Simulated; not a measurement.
# EuS (Fm-3m): from the cell to its phonons, part 2 of 2

Aim: the phonons of EuS (Fm-3m) at a cell relaxed beforehand at this level. After the zone centre comes a 4×4×4 q mesh on a 12×12×12 k mesh.

DFT PBEsol+U, scalar-relativistic, plane waves, PAW.

So far. Step 2 (Modes at Γ): Before it was imposed, the acoustic sum rule was missed by 1.3e-5 eV/Å² and the charge sum rule by 8.1e-4 e. Small misses are needed for a sound result but don't prove that mesh and cutoff are converged. The lowest optical mode is real, 176 cm⁻¹.

The database entry behind the starting cell differs from later determinations by our own check (0.1 to 0.3 % short, probably kX units), so it need not match the best structure at ambient conditions.

### 3. Phonons on a q mesh

Stability and thermal properties need the whole zone. Linear response on a 4×4×4 q mesh gives force constants as far as a supercell of that size would, and the tensors from the zone-centre run are typed in so that the long-range dipole term is interpolated apart.

Input file input.yaml:

```yaml
crystal:
  lattice:
    - [0.0, 2.9368372935, 2.9368372935]
    - [2.9368372935, 0.0, 2.9368372935]
    - [2.9368372935, 2.9368372935, 0.0]
  atoms:
    - { symbol: Eu, position: [0.0, 0.0, 0.0], spin: 7.53 }
    - { symbol: S, position: [0.5, 0.5, 0.5] }
kpoints:
  mp_grid: { grid: [12, 12, 12] }
hamiltonian:
  xc: pbesol
  hubbard: { sites: [{ species: Eu, l: f, u_eff: 6.0 }] }
scf:
  occupations: { method: gaussian, width: 0.02 }
  convergence: { dr2_threshold: 1.0e-10 }
output:
  eigenvalues: true
  populations: true
magnetization:
  spin_polarized: true
phonons:
  method: dfpt
  qmesh: [4, 4, 4]
  temperatures: { t_max: 1000, t_step: 50 }
  qpath:
    path:
      - [[0.0, 0.0, 0.0], [0.5, 0.0, 0.5], [0.625, 0.25, 0.625]]
      - [[0.375, 0.375, 0.75], [0.0, 0.0, 0.0], [0.5, 0.5, 0.5], [0.5, 0.25, 0.75], [0.5, 0.0, 0.5]]
    npoints: 10
  non_analytic_term:
    high_frequency_dielectric_tensor: [[7.4248, 0.0, 0.0], [0.0, 7.4248, 0.0], [0.0, 0.0, 7.4248]]
    born_effective_charges:
      - { species: Eu, tensor: [[2.6384, 0.0, 0.0], [0.0, 2.6384, 0.0], [0.0, 0.0, 2.6384]] }
      - { species: S, tensor: [[-2.6384, 0.0, 0.0], [0.0, -2.6384, 0.0], [0.0, 0.0, -2.6384]] }
    source: "zone-centre run at this cell"
```

Run with:

```
$ dft run input.yaml --threads 4 --pin off --max-ram 14336MiB --backend cpu --events-out ev --progress --plain --runs-dir out
```

Numbers of over 12 decimals in the logs are rounded to 6 here.

Output:

```text
[...]
Crystal: 2 atoms, lattice volume = 50.661 Å³
Basis set: ecut = 420 eV, 965 PW (Γ), exchange–correlation on 60×60×60 points (8 copies of the dense FFT grid, shifted against one another)
Bands: 22, of which v1, the nominal top of the filled ones, is band 12 counted from 1 (11 counted from 0)
Symmetry: 48 space group operations
[...]
k-points: 72 of 1728
[...]
SCF 1 converged in 6 iterations: F = -9553.443595 eV  dr2 = 1.58e-12
[...]
Bands: 20, of which v1, the nominal top of the filled ones, is band 12 counted from 1 (11 counted from 0)
k-points: 163 of 1728 (irreducible under 8 space group operations, time reversal used)
[...]
SCF iter   3: F=-9553.443595 eV  HF=-9553.443595 eV  |F-HF|=2.00e-11  |Δ(HF+E_count)|=  3.27e-11  Δρ=1.85e-7 (↑1.85e-7 ↓1.84e-7)  dr2=3.43e-13  dr2_m=1.57e-11  M=7.000 μB ∫|m|=7.144 μB  ethr=1.00e-12  ⟨swp⟩=4.9  Hψ=27031  notcnv=0
SCF 2 converged in 3 iterations: F = -9553.443595 eV  dr2 = 3.43e-13
NSCF: frozen V_eff on 72 k-points
[...]
DFPT response loops at q = (0, 0, 0) (fractional): preconditioner auto → none (the input reference at scf.mixing.eps_inf says where Resta's filter doesn't serve); β = 0.30; Anderson in place of MSR1
[...]
SCF converged after 3 iterations
Magnetization: 7.0000 μB (15.0000 up, 8.0000 down)
Absolute magnetization: 7.1442 μB (∫|ρ↑−ρ↓|, with the PAW one-centre terms)
[...]
Per-site moments (μB) at R_I (Å): [(6.843689, 1.211445), (-0.067960, 1.211445)]
Free energy (F): -9553.443595 eV
[...]
Internal energy: -9553.443595 eV  (E = F + TS)
E sigma→0 (E₀):  -9553.443595 eV
Fermi energy:    9.648769 eV
[...]
--- Band table (eV; the first three rows and the last of 326) ---
  k-point 0 ↑: bands = [... 8 lower, 8.1888, 8.4203, 8.4203, 8.4203, 9.4768, 9.4768, 9.4768, 11.7646, ... 4 higher]
  k-point 1 ↑: bands = [... 8 lower, 8.1947, 8.4071, 8.4071, 8.4207, 9.2389, 9.3231, 9.3231, 11.8702, ... 4 higher]
  k-point 2 ↑: bands = [... 8 lower, 8.2102, 8.3732, 8.3732, 8.4217, 8.8716, 9.0064, 9.0064, 11.9970, ... 4 higher]
  k-point 162 ↓: bands = [... 8 lower, 13.1016, 13.1016, 15.2560, 15.9183, 17.1126, 18.6689, 18.6689, 18.9403, ... 4 higher]
Occupation matrices written to <dir>
--- Phonons (Γ-DFPT): 2 representative perturbations + reference (Σ response iterations 18) ---
  ASR residual: 1.262e-5 → 0.000e0 eV/Å²; symmetrization residual: 7.286e-12 eV/Å²
  ASR residual per site (eV/Å²): 1.26e-5 4.22e-6
  Γ frequencies (cm⁻¹): 0.00 0.00 0.00 176.21 176.21 176.21
--- Phonons (arbitrary-q DFPT): 8 irreducible q on the 4×4×4 mesh ---
  q = [0.0000, 0.0000, 0.0000] (star 1, of the zone-centre solve; hermiticity 1.05e-12, symmetrization 2.41e-12): -0.00 0.00 0.00 176.21 176.21 176.21
  q = [0.0000, 0.0000, 0.2500] (star 8, 2 solved perturbations in 936 linear systems a pass and spin channel, the states on 364 of 1728 k-point pairs; hermiticity 5.27e-10, symmetrization 1.09e-12): 60.57 60.57 90.38 190.16 190.16 254.91
[...]
sum rule: each row above includes the acoustic sum rule's correction from the zone centre's row sums; it moved no ω² by more than (0.19 cm⁻¹)²
  mesh force constants: q→R imaginary residual 3.38e-18; ASR residual 1.262e-5 → 0.000e0 eV/Å²; symmetrization residual 3.553e-15 eV/Å²
  interpolated dispersion: 63 rows × 6 modes
  density of states and harmonic sums: on the 20×20×20 q-mesh, interpolated from the force constants of a 4×4×4 supercell (with the dipole–dipole term of supplied tensors)
  largest difference from the sums on the solved wave vectors: F 1.29e-2 eV, S 1.69e-5 and C_V 4.00e-6 eV/K
  zero-point energy: 0.055203 eV/cell   skipped modes (ω ≤ 0): 3   left out of the sums: 6.25e-5 of the cell's modes: C_V's classical limit lies that fraction below 3 k_B per atom; for a crystal, a wire or a layer, F and S can be off by more, and a phonons.interpolated_qmesh denser along its periods is the remedy for the sampling
--- Löwdin populations: 2 sites ---
  site symbol       q [e]    m [muB]
     0     Eu     16.7573     7.0877
     1      S      6.2123    -0.0954
  spilling = 0.001322 (of n_electrons = 23.000000)
```

Elapsed: 6.1 min, on 4 threads of Intel Xeon 6975P-C (Granite Rapids), shared host; peak memory 7.1 GiB; 20 min of CPU time.

This step gave:

- sum-rule residual before enforcement: 1.26e-5 eV/Å²
- lowest frequency on the path: 0 cm⁻¹
- highest frequency on the path or at a solved wavevector: 255.9 cm⁻¹
- mean frequency: 148.4 cm⁻¹
- Debye temperature (second moment): 301 K
- logarithmic mean frequency: 132.3 cm⁻¹
- lowest mode on the q mesh (acoustic modes at Γ apart): 51.14 cm⁻¹
- zero-point energy per atom: 27.6 meV
- heat capacity at 300 K: 23.74 J/(mol atoms K)
- vibrational entropy at 300 K: 36.90 J/(mol atoms K)
- edges of the widest gap between branches, on path and mesh: 135.6, 176.2 cm⁻¹

Frequencies (cm⁻¹) solved at each irreducible wavevector; negative means imaginary. Frequencies by wavevector, by row:

```csv
q in reciprocal lattice units,star,mode 1,mode 2,mode 3,mode 4,mode 5,mode 6
0 0 0,1,0,0,0,176.2,176.2,176.2
0 0 0.25,8,60.6,60.6,90.4,190.2,190.2,254.9
0 0 -0.5,4,82.8,82.8,135.6,199.8,199.8,246.8
0 0.25 0.25,6,51.1,51.1,103.2,187.2,187.2,239.5
0 0.25 -0.5,24,78,87.8,112.8,195.3,205.7,230.8
0 0.25 -0.25,12,74.2,82.6,118.8,199.1,202.1,239.2
0 -0.5 -0.5,3,70.7,70.7,102.7,189.8,189.8,219
0.25 -0.5 -0.25,6,89.6,89.6,101.7,209.3,209.3,212.3
```

Interpolated from a 4×4×4 q mesh, with the LO-TO term (at Γ the limit along the path; where Γ stands inside the path, tables give the limit on arrival). The phonon branches at the labelled points (cm⁻¹):

```
    point  branch 1  branch 2  branch 3  branch 4  branch 5  branch 6
        Γ         0         0         0       176       176       256
  halfway        51        51       103       187       187       240
        X        71        71       103       190       190       219
  halfway        74        81       101       191       200       218
        U        81        96       101       195       214       218
jump to K        81        96       101       195       214       218
  halfway        60        73       104       194       195       247
        Γ         0         0         0       176       176       256
  halfway        61        61        90       190       190       255
        L        83        83       136       200       200       247
  halfway        84        87       121       200       205       236
        W        90        90       102       209       209       212
  halfway        78        88        99       198       202       217
        X        71        71       103       190       190       219
```

The phonon branches as a text plot (rows in cm⁻¹):

```
    251 |******                 *******************
    240 |      *             ***                   ****
    229 |       **         **                          **
    219 |         *********                              *  *****
    208 |               *  ****                      *********
    197 |              **********            ************    ***
    187 |   ************         ***      ***                  **
    176 |***                        ******
    165 |
    155 |
    144 |
    133 |                                       *****
    123 |                   ***                *     **
    112 |       ****       *   *              *        **
    101 |      *    *******     *            *           ********
     91 |    **         * **     *          *        ******* *
     80 |              *********           *   ********     ***
     69 |   *     ******       ** **         **                **
     59 |       **              **        * *
     48 |  * ***                 ****      *
     37 |   *                     ***    **
     27 | **                        **   *
     16 | *                          *  *
      5 |*                            **
         Γ           X  U|K            Γ         L        W     X
```

The phonon density of states has structure finer than the step of the table below, so its rows give means over 10 cm⁻¹, whole bins alone (the curve runs from 1 to 257 cm⁻¹). Peaks (cm⁻¹: height): 83.0: 0.117, 111.0: 0.0481, 199.0: 0.190, 245.0: 0.0303.

Tetrahedra on a 20×20×20 mesh, mean over bins of 2 cm-1. Interpolated from a 4×4×4 q mesh. Table of phonon density of states by wavenumber; means over each step:

wavenumber (cm⁻¹), phonon density of states (1/cm⁻¹/cell) and a bar:
```
       10      0.000 
       20      0.001 
       30      0.002 #
       40      0.005 #
       50      0.010 ###
       60      0.020 #####
       70      0.040 ###########
       80      0.082 ######################
       90      0.048 #############
      100      0.019 #####
      110      0.038 ##########
      120      0.026 #######
      130      0.007 ##
      140      0.000 
      150      0.000 
      160      0.000 
      170      0.000 
      180      0.008 ##
      190      0.054 ###############
      200      0.111 ##############################
      210      0.028 ########
      220      0.021 ######
      230      0.025 #######
      240      0.030 ########
      250      0.022 ######
```

The partial phonon density of states has structure finer than the step of the table below, so its rows give means over 10 cm⁻¹, whole bins alone (the curve runs from -10 to 274 cm⁻¹). Peaks (cm⁻¹: height): Eu 84.5: 0.0968, 111.3: 0.0408; S 198.6: 0.132, 241.4: 0.0288.

Phonopy on the run's constants, 17x17x17 mesh, Gaussian sigma 2.0 cm-1. Interpolated from a 4×4×4 q mesh. Partial phonon density of states against wavenumber; means over each step; values in 1/cm⁻¹/cell:

```csv
wavenumber (cm⁻¹),Eu,S
0,5.1e-5,1.1e-5
10,1.4e-4,2.6e-5
20,7.6e-4,1.5e-4
30,0.00218,4.0e-4
40,0.00465,7.4e-4
50,0.00924,0.00126
60,0.0182,0.00202
70,0.0372,0.00303
80,0.0757,0.00305
90,0.0480,0.00165
100,0.0195,9.1e-4
110,0.0361,0.00116
120,0.0249,6.4e-4
130,0.00776,1.4e-4
140,4.0e-4,2.7e-6
150,0,0
160,0,0
170,2.5e-5,1.2e-4
180,0.00119,0.00753
190,0.00479,0.0506
200,0.00421,0.102
210,0.00139,0.0293
220,5.1e-4,0.0199
230,3.6e-4,0.0249
240,7.4e-4,0.0284
250,0.00162,0.0194
260,3.8e-4,0.00241
```

Second derivatives of the energy by pair, one row for each kind of neighbour of each atom listed. Each entry sums the pair over the periodic images of the supercell that the q mesh stands for, and in a polar crystal it holds the long-range dipole part too. Force constants by pair, by row:

```
atom  neighbour  distance (Å)  third of the trace (eV/Å²)  along the pair's line (eV/Å²)
 Eu1     itself             0                       5.452                              –
 Eu1          S         2.937                     -0.6718                           -1.3
 Eu1         Eu         4.153                     -0.0933                        -0.7617
 Eu1          S         5.087                      -0.011                         0.1379
 Eu1         Eu         5.874                     -0.1038                        -0.3552
 Eu1          S         6.567                      0.0277                         0.1434
 Eu1         Eu         7.194                     -0.0095                        -0.0663
  S2     itself             0                       5.026                              –
  S2         Eu         2.937                     -0.6718                           -1.3
  S2          S         4.153                     -0.0471                        -0.3866
  S2         Eu         5.087                      -0.011                         0.1379
  S2          S         5.874                     -0.1182                        -0.3547
  S2         Eu         6.567                      0.0277                         0.1434
  S2          S         7.194                     -0.0077                        -0.0563
```

Harmonic thermodynamic functions per atom, from the density of states. Interpolated from a 4×4×4 q mesh. Thermodynamic functions, by row:

| T (K) | F_vib (meV/atom) | S (J/mol-atom/K) | C_V (J/mol-atom/K) |
| --- | --- | --- | --- |
| 0 | 27.6 | 0 | 0 |
| 50 | 26.88 | 4.616 | 8.784 |
| 100 | 22.15 | 13.59 | 17.06 |
| 200 | 0.33 | 27.52 | 22.39 |
| 300 | -33.33 | 36.9 | 23.74 |
| 400 | -75.31 | 43.81 | 24.25 |
| 500 | -123.6 | 49.25 | 24.5 |
| 600 | -177.1 | 53.73 | 24.63 |
| 700 | -234.8 | 57.53 | 24.71 |
| 800 | -296.1 | 60.84 | 24.77 |
| 900 | -360.8 | 63.76 | 24.8 |
| 1000 | -428.2 | 66.37 | 24.83 |

Harmonic mean-square displacement, third of the trace. Interpolated from a 4×4×4 q mesh. Mean square displacements, by row:

```csv
T (K),Eu1 U_eq (Å²),S2 U_eq (Å²)
0,0.00133,0.00279
100,0.00279,0.00369
300,0.00768,0.00815
600,0.01522,0.01569
```

Symmetry leaves 8 wavevectors to solve. The lowest mode among them, the acoustic zeros apart, lies at q = (0, 0.25, 0.25) and is real, 51.1 cm⁻¹.

### 4. Summary of results

```json
{
 "space group (within 0.01 Å)": "Fm-3m",
 "volume per atom": "25.3 Å³",
 "gap on the k-mesh": "0.344 eV",
 "highest optical mode at the zone centre (no LO-TO term)": "176 cm⁻¹",
 "top of the zone-centre spectrum with the field": "256 cm⁻¹",
 "lowest optical zone-centre mode": "176 cm⁻¹",
 "mean high-frequency dielectric constant": "7.42",
 "mean static dielectric constant": "15.7",
 "largest Born charge (third of the trace)": "2.64 e",
 "lowest mode on the q mesh (acoustic modes at Γ apart)": "51.1 cm⁻¹",
 "highest frequency on the path or at a solved wavevector": "256 cm⁻¹",
 "zero-point energy per atom": "27.6 meV",
 "heat capacity at 300 K": "23.7 J/(mol atoms K)",
 "vibrational entropy at 300 K": "36.9 J/(mol atoms K)",
 "Debye temperature (second moment)": "301 K",
 "imaginary modes on the 4×4×4 q mesh": "none",
 "net magnetic moment of the cell as run": "7.00 μB"
}
```

The structure is a minimum as far as tested: no mode is imaginary at the 8 irreducible wavevectors of the 4×4×4 mesh, and the softest away from the acoustic zeros lies at 51 cm⁻¹. Without the field, the optical modes at Γ form one degenerate level at 176 cm⁻¹. The highest mode in this list at Γ, 176.2 cm⁻¹, is mostly motion of S (83 % of the kinetic energy). With the macroscopic field of the longitudinal modes the top of the zone-centre spectrum lies at 256 cm⁻¹, against 176 cm⁻¹ without it. Lattice motion raises the mean dielectric constant from 7.425 to 15.65. The strongest infrared line is at 176 cm⁻¹. On the path and the mesh, the widest gap between branches runs from 136 to 176 cm⁻¹. With the field response the log warns that the k mesh is coarse for the force constants too, so the frequencies may not be converged. The ferromagnetic order comes from parallel starting moments and need not be the ground state. Spin-orbit coupling is left out, which can matter for the heavy elements here. These are harmonic frequencies at zero temperature: anharmonic shifts, linewidths and thermal expansion are left out.

[Logs are printed without paths, hosts, clocks, repeated set-up lines and the standing remarks that a program may print on its own settings, such as how far it seeks lower states.]

[Hosts, paths, dates, database ids (printed as entryN), source tags and the programs' standing remarks are cut or masked in the printed files.]
